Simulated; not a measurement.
# Charge state −1 of Tl_Mg in MgO (Fm-3m), part 2 of 2

Wanted: the geometry of Tl_Mg at charge −1 in MgO (Fm-3m), and the states that it brings. We take a cell of 54 host atoms with 1 Mg taken out and 1 Tl put in.

Plane-wave PAW DFT, r2SCAN; relaxation and single points of a defect supercell at fixed charge in a uniform background.

So far: The starting structure; Relaxation, r2SCAN.

## Step 3: Levels and charges at this geometry

Level of this step: plane-wave PAW DFT, r2SCAN; single point of a charged defect supercell on the structure relaxed with r2SCAN; PAW set soft_1.

The relaxed structure is kept and the sampling changed to a 2×2×2 shifted mesh. This run also reports how far each state near the gap is spread.

The sampling is now a 2×2×2 shifted mesh.

qm1.point/input.yaml

```yaml
crystal:
  checkpoint: "../qm1.relax.run"
  host: checkpoint
total_charge: -1
basis:
  ecutwfc: 500
  xc_grid: 2
hamiltonian:
  xc: r2scan
  pseudopotentials: { kind: paw, paw: { folder: soft_1 } }
kpoints:
  mp_grid: { grid: [2, 2, 2], shift: [0.5, 0.5, 0.5] }
scf:
  occupations: { method: fermi_dirac, width: 0.01 }
  max_iter: 60
output:
  forces: true
  eigenvalues: true
  charged_corrections:
    epsilon: 3.24
    static_epsilon: 10.37
    defect_position: [0.666667, 0.666667, 0.333333]
  eigenstates: { localisation: true }
  populations: true
  band_densities: [{ bands: [v1, v1] }, { bands: [c1, c1] }]
  write_density: true
  write_potential: true
  volumetric_format: npy
checkpoint:
  read: "../qm1.relax.run"
  write: "../qm1.point.run"
  compress: false
  write_wavefunctions: false
  write_every: 100000
```

The run is started by

```
$ dft run input.yaml --threads 4 --pin off --max-ram 7536MiB --backend cpu --events-out ev --progress --plain --runs-dir out
```

Numbers of over 12 decimals in the logs are rounded to 6 here.

Log:

```text
[...]
crystal.checkpoint: the structure is that of <dir>, a `relax` run, at its step 6: its result, under r2scan at a charge of -1 e; 54 atoms read, 0 with a starting moment; crystal.structure_sha256 for this input is
[...]
Crystal: 54 atoms, lattice volume = 502.776 Å³
Basis set: ecut = 500 eV, 12675 PW (Γ), exchange–correlation on 144×144×144 points (8 copies of the dense FFT grid, shifted against one another)
Bands: 272, of which v1, the nominal top of the filled ones, is band 218 counted from 1 (217 counted from 0)
Symmetry: 1 space group operations
[...]
k-points: 4 of 8 (time reversal used)
[...]
Stability of the state it starts from, as read at its close in the unpolarized treatment: not read negative (Ritz values of 1 − χ₀K, real part plus size of imaginary part, from 0.96 to 1.3, by its mixing steps under no symmetry)
[...]
SCF iter   7: F=-76968.614768 eV  HF=-76968.614768 eV  |F-HF|=4.95e-10  |Δ(HF+E_count)|=   4.89e-8  Δρ=1.67e-6  dr2=1.04e-8  dr2_τ=1.13e-9  ethr=2.29e-11  ⟨swp⟩=12.2  Hψ=6711  notcnv=0
SCF 1 converged in 7 iterations: F = -76968.614768 eV  dr2 = 1.04e-8
[...]
SCF converged after 7 iterations
Free energy (F): -76968.614768 eV
[...]
Internal energy: -76968.614768 eV  (E = F + TS)
E sigma→0 (E₀):  -76968.614768 eV
Fermi energy:    13.162938 eV
[...]
--- Forces (eV/Å), atoms counted from 1 ---
  atom   1  Mg    -0.00264738    -0.00280377    -0.01315941
  atom   2  O      0.00224732     0.00206958     0.00217036
  [... 18 atoms left out ...]
  atom  21  Mg    -0.03105248     0.03174841    -0.00031784
  [... 6 atoms left out ...]
  atom  28  O      0.00609142     0.00870174    -0.13215868
  [... 3 atoms left out ...]
  atom  32  O      0.00604821    -0.13144797     0.00708383
  [... 1 atom left out ...]
  atom  34  O      0.12604952    -0.00600573    -0.00795997
  [... 2 atoms left out ...]
  atom  37  Mg    -0.00111153     0.03098055    -0.03164241
  [... 1 atom left out ...]
  atom  39  Mg    -0.02644869     0.00215575    -0.02731624
  [... 4 atoms left out ...]
  atom  44  O     -0.13347659     0.00896541     0.00728519
  [... 1 atom left out ...]
  atom  46  O     -0.00904537     0.12934975    -0.00780665
  [... 3 atoms left out ...]
  atom  50  O     -0.00895155    -0.00610335     0.12957958
  atom  51  Tl     0.00066500    -0.00153530    -0.00088365
  [... 3 atoms left out ...]
  max |Σ_I F_I| component: 3.30e-2 eV/Å
--- Charged-cell corrections in eV (Makov–Payne, q = -1.000 e, ε = 3.240 of the electrons, 10.370 with the ions) ---
[...]
E_corr1          = +0.807157  (monopole, q²α_M/2εL)
  F Makov-Payne    = n/a  (the rows are of the electrons' constant alone; dft place-levels tells what screens the charge)
[...]
--- Band table (eV) ---
[...]
[... further k-points left out ...]
--- Löwdin populations: 54 sites ---
  site symbol       q [e]
     0     Mg      8.4348
     1      O      7.4304
  [... 18 atoms left out ...]
    20     Mg      8.4244
  [... 6 atoms left out ...]
    27      O      7.3313
  [... 3 atoms left out ...]
    31      O      7.3313
  [... 1 atom left out ...]
    33      O      7.3313
  [... 2 atoms left out ...]
    36     Mg      8.4244
  [... 1 atom left out ...]
    38     Mg      8.4244
  [... 4 atoms left out ...]
    43      O      7.3312
  [... 1 atom left out ...]
    45      O      7.3313
  [... 3 atoms left out ...]
    49      O      7.3313
    50     Tl     13.1349
  [... 3 atoms left out ...]
  spilling = 0.008378 (of n_electrons = 436.000000)
--- Band densities, each state counted as filled ---
  window                                       electrons  max residual (eV)  cut levels
  bands: [v1, v1]                               2.000000            9.9e-10           0
  bands: [c1, c1]                               2.000000             1.5e-4           0
```

Elapsed: 66 s, on 4 threads of Arm Neoverse V1, shared host; peak memory 3.5 GiB; 4.3 min of CPU time.

Under r2SCAN at a 2×2×2 shifted mesh the largest force component on this structure is 0.13 eV/Å, so it isn't at rest in these settings.

From eigenstates.tsv, first k-point; energies on the run's zero. The participation number counts the atoms that a state is spread over, of 54; bands count from 0.

```tsv
spin	band	energy (eV)	occupation	participation	largest share on	share
both	212	7.814	2.00	19.1	O34	0.08
both	213	8.069	2.00	21.6	O28	0.08
both	214	8.069	2.00	21.6	O44	0.08
both	215	8.302	2.00	11.4	O50	0.16
both	216	8.302	2.00	11.4	O34	0.18
both	217	11.578	2.00	6.9	Tl51	0.31
both	218	14.583	0.00	51.3	Tl51	0.04
both	219	15.629	0.00	21.4	Tl51	0.16
both	220	15.730	0.00	14.3	Tl51	0.19
both	221	15.730	0.00	14.3	Tl51	0.19
both	222	16.478	0.00	49.6	O26	0.03
```

Under r2SCAN at the first k-point of a 2×2×2 shifted mesh, the highest filled state is spread over 7 of 54 atoms, and the lowest empty one, 3.01 eV above it, is spread over 51 of 54 atoms.

Löwdin populations of the atoms near the centre, and their excess over far atoms of the same element, which can also hold differences between inequivalent host sites (the log counts sites from 0):

```tsv
atom	distance from the centre (Å)	electrons	excess
Tl51	0.01	13.135	-
O34	2.36	7.331	-0.100
O32	2.36	7.331	-0.100
O50	2.36	7.331	-0.100
O28	2.37	7.331	-0.100
O46	2.37	7.331	-0.100
O44	2.37	7.331	-0.100
Mg21	2.98	8.424	-0.012
```

Smooth density of the highest filled band in the ac plane at fractional y = 0.667, through the centre, with atoms of Mg and Tl within 0.45 Å of it.

Ten even steps from '0' (-0.13 Å⁻³) to '9' (0.10 Å⁻³), each cell a mean:
```
5555555555555555555555555
5555555555555555555555555
5555555555555555555555555
5555555555555555555555555
5555555555555555555555555
5555555555555555555555555
5555555555555555555555555
5555555555555555555555555
5555555555555555555555555
5555555555555555555555555
5555555555555555555555555
5555555555556666665555555
5555555555556788876555555
5555555555556899997655555
5555555555556896479765555
5555555555556896018976555
5555555555555689416986555
5555555555555579988986555
5555555555555557899986555
5555555555555555677776555
5555555555555555566665555
5555555555555555555555555
5555555555555555555555555
5555555555555555555555555
```
Columns run along a (8.9 Å), rows up along c (8.9 Å). Atoms in or near the plane, at fractional coordinates: Mg at (0.00, 0.00), Mg at (0.00, 0.33), Mg at (0.00, 0.67), Mg at (0.33, 0.00), Mg at (0.33, 0.33), Mg at (0.33, 0.67), Mg at (0.67, 0.00), Tl at (0.67, 0.33), Mg at (0.67, 0.67).

Smooth density of the lowest empty band in the ac plane at fractional y = 0.667, through the centre, with atoms of Mg and Tl within 0.45 Å of it.

Values in units of 1e-2 Å⁻³, 13 rows by 16 columns, each cell a mean:
```
0.4 0.3 0.4 0.4 0.3 0.3 0.2 0.3 0.3 0.3 0.3 0.2 0.3 0.3 0.3 0.3
0.4 0.4 0.5 0.4 0.4 0.3 0.3 0.3 0.3 0.3 0.4 0.3 0.3 0.3 0.2 0.3
0.4 0.4 0.4 0.5 0.4 0.3 0.3 0.2 0.3 0.3 0.4 0.4 0.3 0.3 0.3 0.3
0.3 0.4 0.4 0.4 0.3 0.3 0.3 0.3 0.3 0.2 0.3 0.3 0.3 0.3 0.3 0.2
0.3 0.3 0.3 0.3 0.3 0.4 0.3 0.6 0.5 0.4 0.3 0.2 0.2 0.3 0.3 0.2
0.3 0.3 0.3 0.2 0.3 0.4 0.7 1.0 1.0 0.8 0.6 0.3 0.3 0.2 0.2 0.3
0.3 0.3 0.3 0.3 0.3 0.5 0.7 1.2 1.6 1.5 1.0 0.4 0.3 0.3 0.3 0.3
0.2 0.3 0.3 0.3 0.2 0.3 0.6 1.0 1.5 1.0 0.7 0.5 0.4 0.3 0.3 0.2
0.3 0.3 0.4 0.4 0.3 0.3 0.3 0.6 0.8 0.7 0.6 0.6 0.7 0.7 0.5 0.3
0.2 0.2 0.3 0.3 0.3 0.2 0.2 0.3 0.3 0.4 0.6 0.7 1.2 1.3 0.8 0.5
0.4 0.3 0.3 0.3 0.3 0.3 0.2 0.3 0.3 0.3 0.6 1.2 1.6 1.5 1.0 0.6
0.4 0.3 0.2 0.3 0.3 0.3 0.2 0.2 0.3 0.2 0.4 0.7 0.9 1.1 1.0 0.6
0.3 0.3 0.3 0.3 0.2 0.3 0.2 0.3 0.3 0.2 0.3 0.3 0.5 0.6 0.5 0.3
```
Columns run along a (8.9 Å), rows up along c (8.9 Å). Atoms in or near the plane, at fractional coordinates: Mg at (0.00, 0.00), Mg at (0.00, 0.33), Mg at (0.00, 0.67), Mg at (0.33, 0.00), Mg at (0.33, 0.33), Mg at (0.33, 0.67), Mg at (0.67, 0.00), Tl at (0.67, 0.33), Mg at (0.67, 0.67).

Electrostatic potential energy in the ac plane at fractional y = 0.667, through the centre, with atoms of Mg and Tl within 0.45 Å of it. With pseudopotentials it is smooth inside the atoms' cores, unlike the true potential.

Values in eV, 13 rows by 16 columns, each cell a mean:
```
-54 -21   8  10  -4 -47 -37   4  11   4 -35 -51  -5  10   9 -18
  4   4   9  12  11   6   3   8  11  11   8   3   6  10  12  10
  9  11  11   8   4   7  11  12   9   5   5  10  11  10   7   4
-32   4  11   4 -35 -45  -4  11   8 -18 -51 -18   8  10  -4 -46
-68 -20   9   9 -19 -65 -40   5  10  -3 -54 -59  -4  10   5 -38
 -8  -3   9  12   9  -3  -7   6  11  10   2  -9   2  10  11   7
 10  11  11  10   9  10  10  10   9   5   6   9  11  11  10   9
-11   9  11   5 -20 -20   5  11   3 -21 -25  -9   9  10  -1 -26
-68 -14   9   7 -35 -72 -32   7   7 -20 -29 -30  -9   9   1 -53
-30 -13   8  11   5 -23 -23   4  11   5 -17 -27 -15   8  10  -2
  9   9  10  11  11  10   9  10  11  10   9   4   5  10  11  10
  3  11  11   7  -5  -2   9  12   9  -1  -5   7  11  10   3  -7
-53  -4  10   5 -40 -64 -18   9   9 -19 -66 -36   5  10  -3 -57
```
Columns run along a (8.9 Å; values clipped at the 3rd and 97th percentile), rows up along c (8.9 Å). Atoms in or near the plane, at fractional coordinates: Mg at (0.00, 0.00), Mg at (0.00, 0.33), Mg at (0.00, 0.67), Mg at (0.33, 0.00), Mg at (0.33, 0.33), Mg at (0.33, 0.67), Mg at (0.67, 0.00), Tl at (0.67, 0.33), Mg at (0.67, 0.67).

From the caveats of place-levels on the r2SCAN run of this state at a 2×2×2 shifted mesh, each cut to its opening words:

- charge −1: its alignment with the host at atomic sites is doubtful: the cell is too small to show whether the defect's potential has decayed: take a larger one

## Step 4: What came out

```json
{"charge": "−1", "total moment": "none, the run has no spin polarisation", "energy gained in the first finished relaxation of this state as set up": "4.86 eV, from the randomly displaced start", "largest displacement from the ideal sites": "0.26 Å", "neighbours of Tl51": "O 2.36, O 2.36, O 2.36, O 2.36, O 2.36, O 2.36 Å", "correction by place-levels, image charge and alignment (r2SCAN)": "-0.18 eV", "move of Tl51 off its site": "0.00 Å", "highest filled state at the first k-point": "spread over 7 of 54 atoms", "lowest empty state at the first k-point": "3.01 eV above it, spread over 51 of 54 atoms"}
```

At charge −1 the cell relaxes by 4.86 eV from its start (a figure that depends in part on that start) in its first finished relaxation; after the last one (r2SCAN) atoms stand up to 0.26 Å from the ideal sites; at the first k-point the highest filled state is spread over 7 of 54 atoms and the lowest empty one lies 3.01 eV above it. place-levels (r2SCAN) holds charge −1 at 0 μB, and puts (0/−1) at 4.04 eV above the valence top, with a gap of 5.68 eV. The energy fell by 4.858 eV from the randomly displaced start; against the sites as typed, O46 ends farthest off, by 0.26 Å, once the mean shift is taken out. Against a neutral run at the same places, place-levels reads the difference in charge as narrow (1.16 Å where it is widest against the cell, wide from 1.26 Å); the carrier so read can be that of either run. What this leaves open: the images are only 8.9 Å apart; r2SCAN makes the gap too small and tends to spread out bound carriers; spin–orbit coupling, which can matter with heavy atoms, is left out; force components of up to 0.13 eV/Å remain in a run at the final settings.

[Logs are printed without paths, hosts, clocks, repeated set-up lines and the standing remarks that a program may print on its own settings, such as how far it seeks lower states.]

[Hosts, paths, dates, database ids (printed as entryN), source tags and the programs' standing remarks are cut or masked in the printed files.]

[A defect's name tells the site on which it was built; relaxed atoms can leave that site.]

[For some hosts the program warned that the k-mesh of the response run may be too coarse for force constants and the static dielectric constant; such warnings are not shown here.]
